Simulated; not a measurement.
# SiO2 (P3_121): the host for defect calculations

Aim: the runs on the perfect crystal SiO2 (P3_121) that a defect calculation needs first.

Program: an electronic-structure code. Level of theory: plane-wave PAW DFT, r2SCAN; relaxation of the host's cell and atoms, in the first sound run; inputs show where later runs differ. Results are calculated unless marked as measured.

### Step 1. Starting point

Symmetry: P3_121, No. 152, trigonal system. Conventional cell: a = 4.915 Å, b = 4.915 Å, c = 5.431 Å, α = 90.00°, β = 90.00°, γ = 120.00°. Si has 4 O at 1.61 to 1.62 Å nearest. Nearest to O lie 2 Si at 1.61 to 1.62 Å. Farther neighbours and most contacts between anions are not listed.

### Step 2. Host cell relaxation

Lattice and positions are set free, within the symmetry that the program keeps.

The input, cell/input.yaml:

```yaml
crystal:
  lattice:
    - [4.9149662, 0.0, 0.0]
    - [-2.4574831, 4.2564856, 0.0]
    - [0.0, 0.0, 5.4313011]
  atoms:
    - { symbol: Si, position: [0.53108859, 0.53108859, 0.0] }
    - { symbol: Si, position: [0.0, 0.46891141, 0.66666667] }
    - { symbol: Si, position: [0.46891141, 0.0, 0.33333333] }
    - { symbol: O, position: [0.26922311, 0.41339429, 0.78489098] }
    - { symbol: O, position: [0.58660571, 0.85582882, 0.11822431] }
    - { symbol: O, position: [0.14417118, 0.73077689, 0.45155765] }
    - { symbol: O, position: [0.41339429, 0.26922311, 0.21510902] }
    - { symbol: O, position: [0.73077689, 0.14417118, 0.54844235] }
    - { symbol: O, position: [0.85582882, 0.58660571, 0.88177569] }
basis:
  ecutwfc: 500
  xc_grid: 2
hamiltonian:
  xc: r2scan
kpoints:
  mp_grid: { grid: [7, 7, 5] }
scf:
  occupations: { method: fixed }
  max_iter: 100
relax:
  f_tol: 0.005
  max_steps: 60
  cell: {}
output:
  forces: true
  stress: true
checkpoint:
  write: "../cell.run"
  compress: false
  write_wavefunctions: false
  write_every: 100000
```

Run with:

```bash
$ dft run input.yaml --threads 4 --pin off --max-ram 7536MiB --backend cpu --events-out ev --progress --plain --runs-dir out
```

Numbers of over 12 decimals in the logs are rounded to 6 here.

The log of the run:

```text
[... repeated set-up lines and file paths are left out, and long positions are rounded to six places ...]
Engine: dft, aarch64-unknown-linux-gnu
Pseudopotentials: kind: paw
Pseudopotential: Si, paw, valence charge 4, recommended cutoff 500 eV (meta_gga), Si.paw
Pseudopotential: O, paw, valence charge 6, recommended cutoff 500 eV (meta_gga), O.paw
Functional definition: r2SCAN
  parameter k0 = 0.174
  parameter k1 = 0.065
  parameter a1 = 4.9479
  exchange = r2scan_x(k0 = k0, k1 = k1, a1 = a1)
  correlation = r2scan_c
Crystal: 9 atoms, lattice volume = 113.625 Å³
Basis set: ecut = 500 eV, 2869 PW (Γ), exchange–correlation on 72×72×80 points (8 copies of the dense FFT grid, shifted against one another)
Bands: 33, of which v1, the nominal top of the filled ones, is band 24 counted from 1 (23 counted from 0)
Symmetry: 6 space group operations
Space group: P3121 (ITA 152), of the structure as read, at distance tolerance 4.8e-5 Å
k-points: 32 of 245 (time reversal used)
Non-local potential: Si, projectors of the file, l = 0: 2, l = 1: 2, l = 2: 2
Non-local potential: O, projectors of the file, l = 0: 2, l = 1: 2, l = 2: 1
PAW form: soft (Blöchl's): semilocal exchange-correlation on the pseudo side does not see the compensation charge
PAW frozen core: Si, regenerated for the run's functional (the file was generated under x = pbe(κ = 0.804, μ = 0.219515), c = pbe(β = 0.066725))
PAW frozen core: O, regenerated for the run's functional (the file was generated under x = pbe(κ = 0.804, μ = 0.219515), c = pbe(β = 0.066725))
PAW one-centre angular grid: Si, 302 points (default); XC on 160 Gauss nodes
PAW one-centre angular grid: O, 302 points (default); XC on 160 Gauss nodes
Initial density: superposition of atomic densities (neutral atoms: chi_scale 0, normalization atom), corrected by the library's trained network
Initial wavefunctions: pseudopotential atomic-orbital guess
Functional: x = r2scan, c = r2scan; τ floored in thin density (d = 2e-4 eV/Å³)
SCF iter   1: F=—  HF=-5340.040348 eV  |F-HF|=—  |Δ(HF+E_count)|=         —  Δρ=6.91e-3  dr2=5.45e-2  dr2_τ=7.86e-1  ethr=1.77e-3  ⟨swp⟩=5.0  Hψ=4830  notcnv=0  defer=203
preconditioner: auto → Resta (q_TF=auto, 2.363 Å⁻¹)  ε∞=2.8  [insulator: Δε(μ)=6.637 eV  Ē_g=18.201 eV  n_scr=22 (ndim 8)  ℏωp=24.1 eV  f_vac=0.112  ε∞_Penn≈2.8]
SCF iter   2: F=—  HF=-5340.292876 eV  |F-HF|=—  |Δ(HF+E_count)|=   2.53e-1  Δρ=4.69e-3  dr2=1.82e-2  dr2_τ=1.14e-3  ethr=1.13e-4  ⟨swp⟩=3.0  Hψ=2238  notcnv=0  defer=224
SCF iter   3: F=—  HF=-5340.289785 eV  |F-HF|=—  |Δ(HF+E_count)|=   3.09e-3  Δρ=5.19e-4  dr2=1.18e-4  dr2_τ=1.46e-4  ethr=3.79e-5  ⟨swp⟩=2.0  Hψ=1616  notcnv=0  defer=191
automatic band count: iteration 3 solves 32 bands in place of 33: the levels show a gap, and the empty bands left out lie too high to hold charge; the band table lists the bands solved (type scf.n_extra_bands for more)
SCF iter   4: F=—  HF=-5340.289904 eV  |F-HF|=—  |Δ(HF+E_count)|=   1.20e-4  Δρ=1.97e-4  dr2=2.11e-5  dr2_τ=2.05e-6  ethr=2.45e-7  ⟨swp⟩=2.0  Hψ=1808  notcnv=0  defer=191
SCF iter   5: F=—  HF=-5340.289909 eV  |F-HF|=—  |Δ(HF+E_count)|=   4.29e-6  Δρ=6.77e-5  dr2=5.14e-6  dr2_τ=2.98e-7  ethr=4.40e-8  ⟨swp⟩=2.0  Hψ=1698  notcnv=0  defer=163
SCF iter   6: F=—  HF=-5340.289909 eV  |F-HF|=—  |Δ(HF+E_count)|=   8.29e-7  Δρ=3.13e-5  dr2=1.20e-6  dr2_τ=1.86e-8  ethr=1.07e-8  ⟨swp⟩=2.3  Hψ=1723  notcnv=0  defer=163
SCF iter   7: F=-5340.289910 eV  HF=-5340.289910 eV  |F-HF|=4.45e-9  |Δ(HF+E_count)|=   1.44e-7  Δρ=5.62e-6  dr2=3.68e-8  dr2_τ=9.91e-10  ethr=2.08e-10  ⟨swp⟩=3.0  Hψ=4547  notcnv=0
SCF 1 converged in 7 iterations: F = -5340.289910 eV  dr2 = 3.68e-8
  greatest PAW one-centre occupation: 0.870 electrons in one spin orbital (limit 2), on the O atom at site 7 (counted from 0), in its partial waves of l = 0
relax step   1: F+E_penalty+E_count = -5340.28990960 eV  Δ(F+E_penalty+E_count) = +0.000e0 eV  max|allowed force component| = 1.517e-2 eV/Å  Δτ_max = 0.0000 Å  P = +0.016 GPa  Ω = 113.625 Å³  (7 SCF iters, dr2 threshold 1.00e-7 eV, accepted)
[... the SCF cycles and remarks between the steps are left out from here to the last step ...]
relax step   2: F+E_penalty+E_count = -5340.29010696 eV  Δ(F+E_penalty+E_count) = -1.974e-4 eV  max|allowed force component| = 1.133e-2 eV/Å  Δτ_max = 0.0006 Å  P = +0.014 GPa  Ω = 113.620 Å³  energy of the carried Pulay correction = +1.962e-6 eV  (4 SCF iters, dr2 threshold 9.49e-8 eV, accepted)
relax step   3: F+E_penalty+E_count = -5340.29031032 eV  Δ(F+E_penalty+E_count) = -2.034e-4 eV  max|allowed force component| = 2.445e-3 eV/Å  Δτ_max = 0.0013 Å  P = +0.003 GPa  Ω = 113.590 Å³  energy of the carried Pulay correction = +1.387e-5 eV  (5 SCF iters, dr2 threshold 4.61e-8 eV, accepted)
Initial wavefunctions: pseudopotential atomic-orbital guess (no wavefunctions were taken with the density)
iter 1 solved again at ethr=3.36e-8 eV; its pass at ethr=3.10e-3 eV (dr2=1.61e-5 eV) is discarded
SCF iter   1: F=—  HF=-5340.290240 eV  |F-HF|=—  |Δ(HF+E_count)|=         —  Δρ=5.96e-5  dr2=9.81e-8  dr2_τ=4.19e-8  ethr=3.36e-8  ⟨swp⟩=3.2  Hψ=7724  notcnv=0  defer=223
SCF iter   2: F=—  HF=-5340.290283 eV  |F-HF|=—  |Δ(HF+E_count)|=   4.38e-5  Δρ=2.99e-5  dr2=2.02e-8  dr2_τ=5.75e-7  ethr=2.04e-10  ⟨swp⟩=2.0  Hψ=1743  notcnv=0  defer=214
SCF iter   3: F=—  HF=-5340.290286 eV  |F-HF|=—  |Δ(HF+E_count)|=   2.91e-6  Δρ=4.91e-6  dr2=1.71e-9  dr2_τ=1.49e-8  ethr=4.21e-11  ⟨swp⟩=2.0  Hψ=1739  notcnv=0  defer=214
SCF iter   4: F=-5340.290286 eV  HF=-5340.290286 eV  |F-HF|=3.27e-11  |Δ(HF+E_count)|=   7.38e-8  Δρ=1.95e-7  dr2=2.96e-11  dr2_τ=8.71e-12  ethr=1.00e-12  ⟨swp⟩=3.2  Hψ=4408  notcnv=0
SCF 4 converged in 4 iterations: F = -5340.290286 eV  dr2 = 2.96e-11
relax step   4: F+E_penalty+E_count = -5340.29028642 eV  Δ(F+E_penalty+E_count) = +2.389e-5 eV  max|allowed force component| = 2.454e-3 eV/Å  Δτ_max = 0.0000 Å  P = +0.004 GPa  Ω = 113.590 Å³  stress off target by 8.02e-3 GPa  SCF on the basis re-selected at this cell (its energy is not comparable with the rows above)  (4 SCF iters)
basis re-selected at this cell: Δ(F+E_penalty+E_count) = +2.389e-5 eV, ΔP = +0.001 GPa vs the last step (what re-selecting the basis moved, of the pressure what is left beyond the Pulay correction that the steps carried, after the strain that the cell walked [...]
SCF converged after 4 iterations
Free energy (F): -5340.290286 eV
Harris-Foulkes:  -5340.290286 eV  (|F-HF|=3.27e-11)
Internal energy: -5340.290286 eV  (E = F + TS)
E sigma→0 (E₀):  -5340.290286 eV
Fermi energy:    2.033249 eV
--- Per-component energies (eV) ---
  E_band       = -241.951346
  E_kinetic    = 1215.420550
  E_local      = -2954.444690  (includes V_loc(G=0)·N_el)
  E_nonlocal   = 353.927636
  E_hartree    = 1063.230465
  E_xc         = -600.438898
  E_vxc        = -794.686605  (∫ρ·V_xc dr)
  E_paw        = -2525.587990  (= ΣΔE_a)
  E_vpaw       = -238.530998  (= ΣTr[D̂ρ^β])
  E_aug_tail   = 0.006447  (compensation charges beyond the density's cutoff)
  E_vtau       = 49.895470  (kinetic-family band-sum trace: ∫τ·v_τ [+ j·A + Jᵃ·Aᵃ] dr)
  E_ewald      = -1891.982862
  E_core_change = -0.420944  (= ΣΔE_core)
  E_smearing   = -0.000000  (= −TS)
  E_closure    = -0.000000  (closes the sum)
  Σ components = -5340.290286   (vs F -5340.290286, Δ=0.00e0)
--- Forces (eV/Å), atoms counted from 1 ---
  atom   1  Si     0.00007874     0.00013637    -0.00000000
  atom   2  Si     0.00007874    -0.00013637     0.00000000
  atom   3  Si    -0.00015747    -0.00000000     0.00000000
  atom   4  O     -0.00061884    -0.00245372    -0.00078191
  atom   5  O      0.00243440     0.00069092    -0.00078191
  atom   6  O     -0.00181556     0.00176279    -0.00078191
  atom   7  O     -0.00181556    -0.00176279     0.00078191
  atom   8  O      0.00243440    -0.00069092     0.00078191
  atom   9  O     -0.00061884     0.00245372     0.00078191
  max |Σ_I F_I| component: 4.64e-17 eV/Å
--- Stress (GPa, compression-positive) ---
        0.001574       0.000000      -0.000000
        0.000000       0.001574       0.000000
       -0.000000       0.000000       0.008023
  P = ⅓ Tr σ = 0.0037 GPa (0.037 kbar)
--- Relaxed structure (3 steps of the walk, 3 accepted, 1 SCFs on fresh bases) ---
  F+E_penalty+E_count = -5340.29028642 eV   max|allowed force component| = 2.454e-3 eV/Å   (the final SCF, on the basis selected at the relaxed cell)
  cell:  # Å, volume = 113.5904 Å³
    - [4.920968, 0.0, -5.544931949102395e-19]
    - [-2.460484, 4.261684, 2.772465974551193e-19]
    - [-6.127447011116191e-19, 0, 5.416390]
  atoms:
    - { symbol: Si, position: [0.531007, 0.531007, 0] }
    - { symbol: Si, position: [8.334973824634606e-17, 0.468993, 0.666667] }
    - { symbol: Si, position: [0.468993, 0, 0.333333] }
    - { symbol: O, position: [0.269006, 0.413232, 0.784611] }
    - { symbol: O, position: [0.586768, 0.855774, 0.117945] }
    - { symbol: O, position: [0.144226, 0.730994, 0.451278] }
    - { symbol: O, position: [0.413232, 0.269006, 0.215389] }
    - { symbol: O, position: [0.730994, 0.144226, 0.548722] }
    - { symbol: O, position: [0.855774, 0.586768, 0.882055] }
```

Wall time 15 s (4 threads of Arm Neoverse V2, shared host); peak memory 0.48 GiB.

The steps of the relaxation:

```csv
step,energy less that of the first step (eV),largest force component (eV/Å),pressure (GPa),volume (Å³)
1,0.0000,0.0152,0.02,113.63
2,-0.0002,0.0113,0.01,113.62
3,-0.0004,0.0024,0.00,113.59
4*,-0.0004,0.0025,0.00,113.59
```

Relaxation steps marked * repeat the geometry before them on a plane-wave basis chosen anew for their cell, so energy and pressure can jump there.

The run keeps the 6 symmetry operations that it works with, so distortions that break them were not tested.

| conventional cell, symmetrised | before | after | change |
| --- | --- | --- | --- |
| a (Å) | 4.915 | 4.921 | +0.1 % |
| b (Å) | 4.915 | 4.921 | +0.1 % |
| c (Å) | 5.431 | 5.416 | -0.3 % |
| volume (Å³/atom) | 12.63 | 12.62 | -0.0 % |

Numbers from this step:

```
pressure : 0.003723 GPa
```

The cell shrank by 0.0 % in volume.

### Step 3. Primitive cell on a dense mesh

A dense mesh gives the host's converged energy, against which the supercell's sampling is tested.

This step: plane-wave PAW DFT, r2SCAN; single point of the host's primitive cell on a dense mesh.

The input, dense/input.yaml:

```yaml
crystal:
  lattice:
    - [4.9209683257, 0.0, 0.0]
    - [-2.4604841628, 4.2616835812, 0.0]
    - [0.0, 0.0, 5.4163897667]
  atoms:
    - { symbol: Si, position: [0.5310074138, 0.5310074138, 0.0] }
    - { symbol: Si, position: [0.0, 0.4689925862, 0.6666666667] }
    - { symbol: Si, position: [0.4689925862, 0.0, 0.3333333333] }
    - { symbol: O, position: [0.269006224, 0.4132323172, 0.7846114147] }
    - { symbol: O, position: [0.5867676828, 0.8557739069, 0.1179447481] }
    - { symbol: O, position: [0.1442260931, 0.730993776, 0.4512780814] }
    - { symbol: O, position: [0.4132323172, 0.269006224, 0.2153885853] }
    - { symbol: O, position: [0.730993776, 0.1442260931, 0.5487219186] }
    - { symbol: O, position: [0.8557739069, 0.5867676828, 0.8820552519] }
basis:
  ecutwfc: 500
  xc_grid: 2
hamiltonian:
  xc: r2scan
kpoints:
  mp_grid: { grid: [7, 7, 5] }
scf:
  occupations: { method: fermi_dirac, width: 0.01 }
  max_iter: 80
```

The log of the run:

```text
[...]
Crystal: 9 atoms, lattice volume = 113.590 Å³
Basis set: ecut = 500 eV, 2869 PW (Γ), exchange–correlation on 72×72×80 points (8 copies of the dense FFT grid, shifted against one another)
Bands: 33, of which v1, the nominal top of the filled ones, is band 24 counted from 1 (23 counted from 0)
Symmetry: 6 space group operations
[...]
k-points: 32 of 245 (time reversal used)
[...]
SCF iter   1: F=—  HF=-5340.039595 eV  |F-HF|=—  |Δ(HF+E_count)|=         —  Δρ=7.03e-3  dr2=5.70e-2  dr2_τ=7.88e-1  ethr=1.77e-3  ⟨swp⟩=7.2  Hψ=5596  notcnv=0
[...]
SCF iter   7: F=-5340.290286 eV  HF=-5340.290286 eV  |F-HF|=1.05e-8  |Δ(HF+E_count)|=   2.34e-8  Δρ=8.90e-6  dr2=7.56e-8  dr2_τ=2.46e-9  ethr=2.37e-10  ⟨swp⟩=1.0  Hψ=3155  notcnv=0
SCF 1 converged in 7 iterations: F = -5340.290286 eV  dr2 = 7.56e-8
[...]
SCF converged after 7 iterations
Free energy (F): -5340.290286 eV
[...]
Internal energy: -5340.290286 eV  (E = F + TS)
E sigma→0 (E₀):  -5340.290286 eV
Fermi energy:    5.346845 eV
[...]
```

Wall time 4.7 s (4 threads); peak memory 0.44 GiB.

In the SCF lines HF is the Harris–Foulkes energy and dr2 the Hartree energy of the density residual, in eV; the loop may stop once dr2 is under the threshold and the program's other checks hold. Hψ counts applications of the Hamiltonian.

### Step 4. Self-consistent run

This step: plane-wave PAW DFT, r2SCAN; single point of the defect-free supercell, a test of its k-points.

System of this step: SiO2 (P3_121). The cell holds 72 atoms: 24 Si and 48 O. Cell: a = 9.842 Å, b = 9.842 Å, c = 10.833 Å, α = 90.0°, β = 90.0°, γ = 120.0°.

The input, pristine.sampling/input.yaml:

```yaml
crystal:
  lattice:
    - [9.8419366513, 0.0, 0.0]
    - [-4.9209683257, 8.5233671625, 0.0]
    - [0.0, 0.0, 10.8327795334]
  atoms:
    - { symbol: Si, position: [0.2655037069, 0.2655037069, 0.0] }
    - { symbol: Si, position: [0.0, 0.2344962931, 0.3333333334] }
    - { symbol: Si, position: [0.2344962931, 0.0, 0.1666666666] }
    - { symbol: O, position: [0.134503112, 0.2066161586, 0.3923057074] }
    - { symbol: O, position: [0.2933838414, 0.4278869534, 0.058972374] }
    - { symbol: O, position: [0.0721130466, 0.365496888, 0.2256390407] }
    - { symbol: O, position: [0.2066161586, 0.134503112, 0.1076942926] }
    - { symbol: O, position: [0.365496888, 0.0721130466, 0.2743609593] }
    - { symbol: O, position: [0.4278869534, 0.2933838414, 0.441027626] }
    - { symbol: Si, position: [0.2655037069, 0.2655037069, 0.5] }
    - { symbol: Si, position: [0.0, 0.2344962931, 0.8333333333] }
    - { symbol: Si, position: [0.2344962931, 0.0, 0.6666666666] }
    - { symbol: O, position: [0.134503112, 0.2066161586, 0.8923057074] }
    - { symbol: O, position: [0.2933838414, 0.4278869534, 0.558972374] }
    - { symbol: O, position: [0.0721130466, 0.365496888, 0.7256390407] }
    - { symbol: O, position: [0.2066161586, 0.134503112, 0.6076942926] }
    - { symbol: O, position: [0.365496888, 0.0721130466, 0.7743609593] }
    - { symbol: O, position: [0.4278869534, 0.2933838414, 0.941027626] }
    - { symbol: Si, position: [0.2655037069, 0.7655037069, 0.0] }
    - { symbol: Si, position: [0.0, 0.7344962931, 0.3333333334] }
    - { symbol: Si, position: [0.2344962931, 0.5, 0.1666666666] }
    - { symbol: O, position: [0.134503112, 0.7066161586, 0.3923057074] }
    - { symbol: O, position: [0.2933838414, 0.9278869534, 0.058972374] }
    - { symbol: O, position: [0.0721130466, 0.865496888, 0.2256390407] }
    - { symbol: O, position: [0.2066161586, 0.634503112, 0.1076942926] }
    - { symbol: O, position: [0.365496888, 0.5721130465, 0.2743609593] }
    - { symbol: O, position: [0.4278869534, 0.7933838414, 0.441027626] }
    - { symbol: Si, position: [0.2655037069, 0.7655037069, 0.5] }
    - { symbol: Si, position: [0.0, 0.7344962931, 0.8333333333] }
    - { symbol: Si, position: [0.2344962931, 0.5, 0.6666666666] }
    - { symbol: O, position: [0.134503112, 0.7066161586, 0.8923057074] }
    - { symbol: O, position: [0.2933838414, 0.9278869534, 0.558972374] }
    - { symbol: O, position: [0.0721130466, 0.865496888, 0.7256390407] }
    - { symbol: O, position: [0.2066161586, 0.634503112, 0.6076942926] }
    - { symbol: O, position: [0.365496888, 0.5721130465, 0.7743609593] }
    - { symbol: O, position: [0.4278869534, 0.7933838414, 0.941027626] }
    - { symbol: Si, position: [0.7655037069, 0.2655037069, 0.0] }
    - { symbol: Si, position: [0.5, 0.2344962931, 0.3333333334] }
    - { symbol: Si, position: [0.7344962931, 0.0, 0.1666666666] }
    - { symbol: O, position: [0.634503112, 0.2066161586, 0.3923057074] }
    - { symbol: O, position: [0.7933838414, 0.4278869534, 0.058972374] }
    - { symbol: O, position: [0.5721130465, 0.365496888, 0.2256390407] }
    - { symbol: O, position: [0.7066161586, 0.134503112, 0.1076942926] }
    - { symbol: O, position: [0.865496888, 0.0721130466, 0.2743609593] }
    - { symbol: O, position: [0.9278869534, 0.2933838414, 0.441027626] }
    - { symbol: Si, position: [0.7655037069, 0.2655037069, 0.5] }
    - { symbol: Si, position: [0.5, 0.2344962931, 0.8333333333] }
    - { symbol: Si, position: [0.7344962931, 0.0, 0.6666666666] }
    - { symbol: O, position: [0.634503112, 0.2066161586, 0.8923057074] }
    - { symbol: O, position: [0.7933838414, 0.4278869534, 0.558972374] }
    - { symbol: O, position: [0.5721130465, 0.365496888, 0.7256390407] }
    - { symbol: O, position: [0.7066161586, 0.134503112, 0.6076942926] }
    - { symbol: O, position: [0.865496888, 0.0721130466, 0.7743609593] }
    - { symbol: O, position: [0.9278869534, 0.2933838414, 0.941027626] }
    - { symbol: Si, position: [0.7655037069, 0.7655037069, 0.0] }
    - { symbol: Si, position: [0.5, 0.7344962931, 0.3333333334] }
    - { symbol: Si, position: [0.7344962931, 0.5, 0.1666666666] }
    - { symbol: O, position: [0.634503112, 0.7066161586, 0.3923057074] }
    - { symbol: O, position: [0.7933838414, 0.9278869534, 0.058972374] }
    - { symbol: O, position: [0.5721130465, 0.865496888, 0.2256390407] }
    - { symbol: O, position: [0.7066161586, 0.634503112, 0.1076942926] }
    - { symbol: O, position: [0.865496888, 0.5721130465, 0.2743609593] }
    - { symbol: O, position: [0.9278869534, 0.7933838414, 0.441027626] }
    - { symbol: Si, position: [0.7655037069, 0.7655037069, 0.5] }
    - { symbol: Si, position: [0.5, 0.7344962931, 0.8333333333] }
    - { symbol: Si, position: [0.7344962931, 0.5, 0.6666666666] }
    - { symbol: O, position: [0.634503112, 0.7066161586, 0.8923057074] }
    - { symbol: O, position: [0.7933838414, 0.9278869534, 0.558972374] }
    - { symbol: O, position: [0.5721130465, 0.865496888, 0.7256390407] }
    - { symbol: O, position: [0.7066161586, 0.634503112, 0.6076942926] }
    - { symbol: O, position: [0.865496888, 0.5721130465, 0.7743609593] }
    - { symbol: O, position: [0.9278869534, 0.7933838414, 0.941027626] }
basis:
  ecutwfc: 500
  xc_grid: 2
hamiltonian:
  xc: r2scan
kpoints:
  mp_grid: { grid: [1, 1, 1], shift: [0.25, 0.25, 0.25] }
scf:
  occupations: { method: fermi_dirac, width: 0.01 }
  max_iter: 80
```

The log of the run:

```text
[...]
Crystal: 72 atoms, lattice volume = 908.723 Å³
Basis set: ecut = 500 eV, 23025 PW (Γ), exchange–correlation on 144×144×160 points (8 copies of the dense FFT grid, shifted against one another)
Bands: 264, of which v1, the nominal top of the filled ones, is band 192 counted from 1 (191 counted from 0)
Symmetry: 8 space group operations
k-points: 1
[...]
SCF iter   1: F=—  HF=-42720.325395 eV  |F-HF|=—  |Δ(HF+E_count)|=         —  Δρ=7.12e-3  dr2=4.71e-1  dr2_τ=6.31e0  ethr=1.77e-3  ⟨swp⟩=6.0  Hψ=1179  notcnv=0  defer=35
[...]
SCF iter   8: F=-42722.334962 eV  HF=-42722.334962 eV  |F-HF|=8.75e-9  |Δ(HF+E_count)|=   6.44e-8  Δρ=1.25e-6  dr2=1.00e-8  dr2_τ=1.24e-9  ethr=2.37e-10  ⟨swp⟩=3.0  Hψ=561  notcnv=0
SCF 1 converged in 8 iterations: F = -42722.334962 eV  dr2 = 1.00e-8
[...]
SCF converged after 8 iterations
Free energy (F): -42722.334962 eV
[...]
Internal energy: -42722.334962 eV  (E = F + TS)
E sigma→0 (E₀):  -42722.334962 eV
Fermi energy:    5.732843 eV
[...]
```

The job ended after 15 s (4 threads; peak memory 1.9 GiB).

This step gave:

```yaml
energy_over_dense_mesh: -1.76e-4 eV/atom
```

(Part 1 of 3 ends here.)

[Logs are printed without paths, hosts, clocks, repeated set-up lines and the standing remarks that a program may print on its own settings, such as how far it seeks lower states.]

[Hosts, paths, dates, database ids (printed as entryN), source tags and the programs' standing remarks are cut or masked in the printed files.]

[Runs of the host that timed out are not shown.]

[For some hosts the program warned that the k-mesh of the response run may be too coarse for force constants and the static dielectric constant; such warnings are not always shown.]
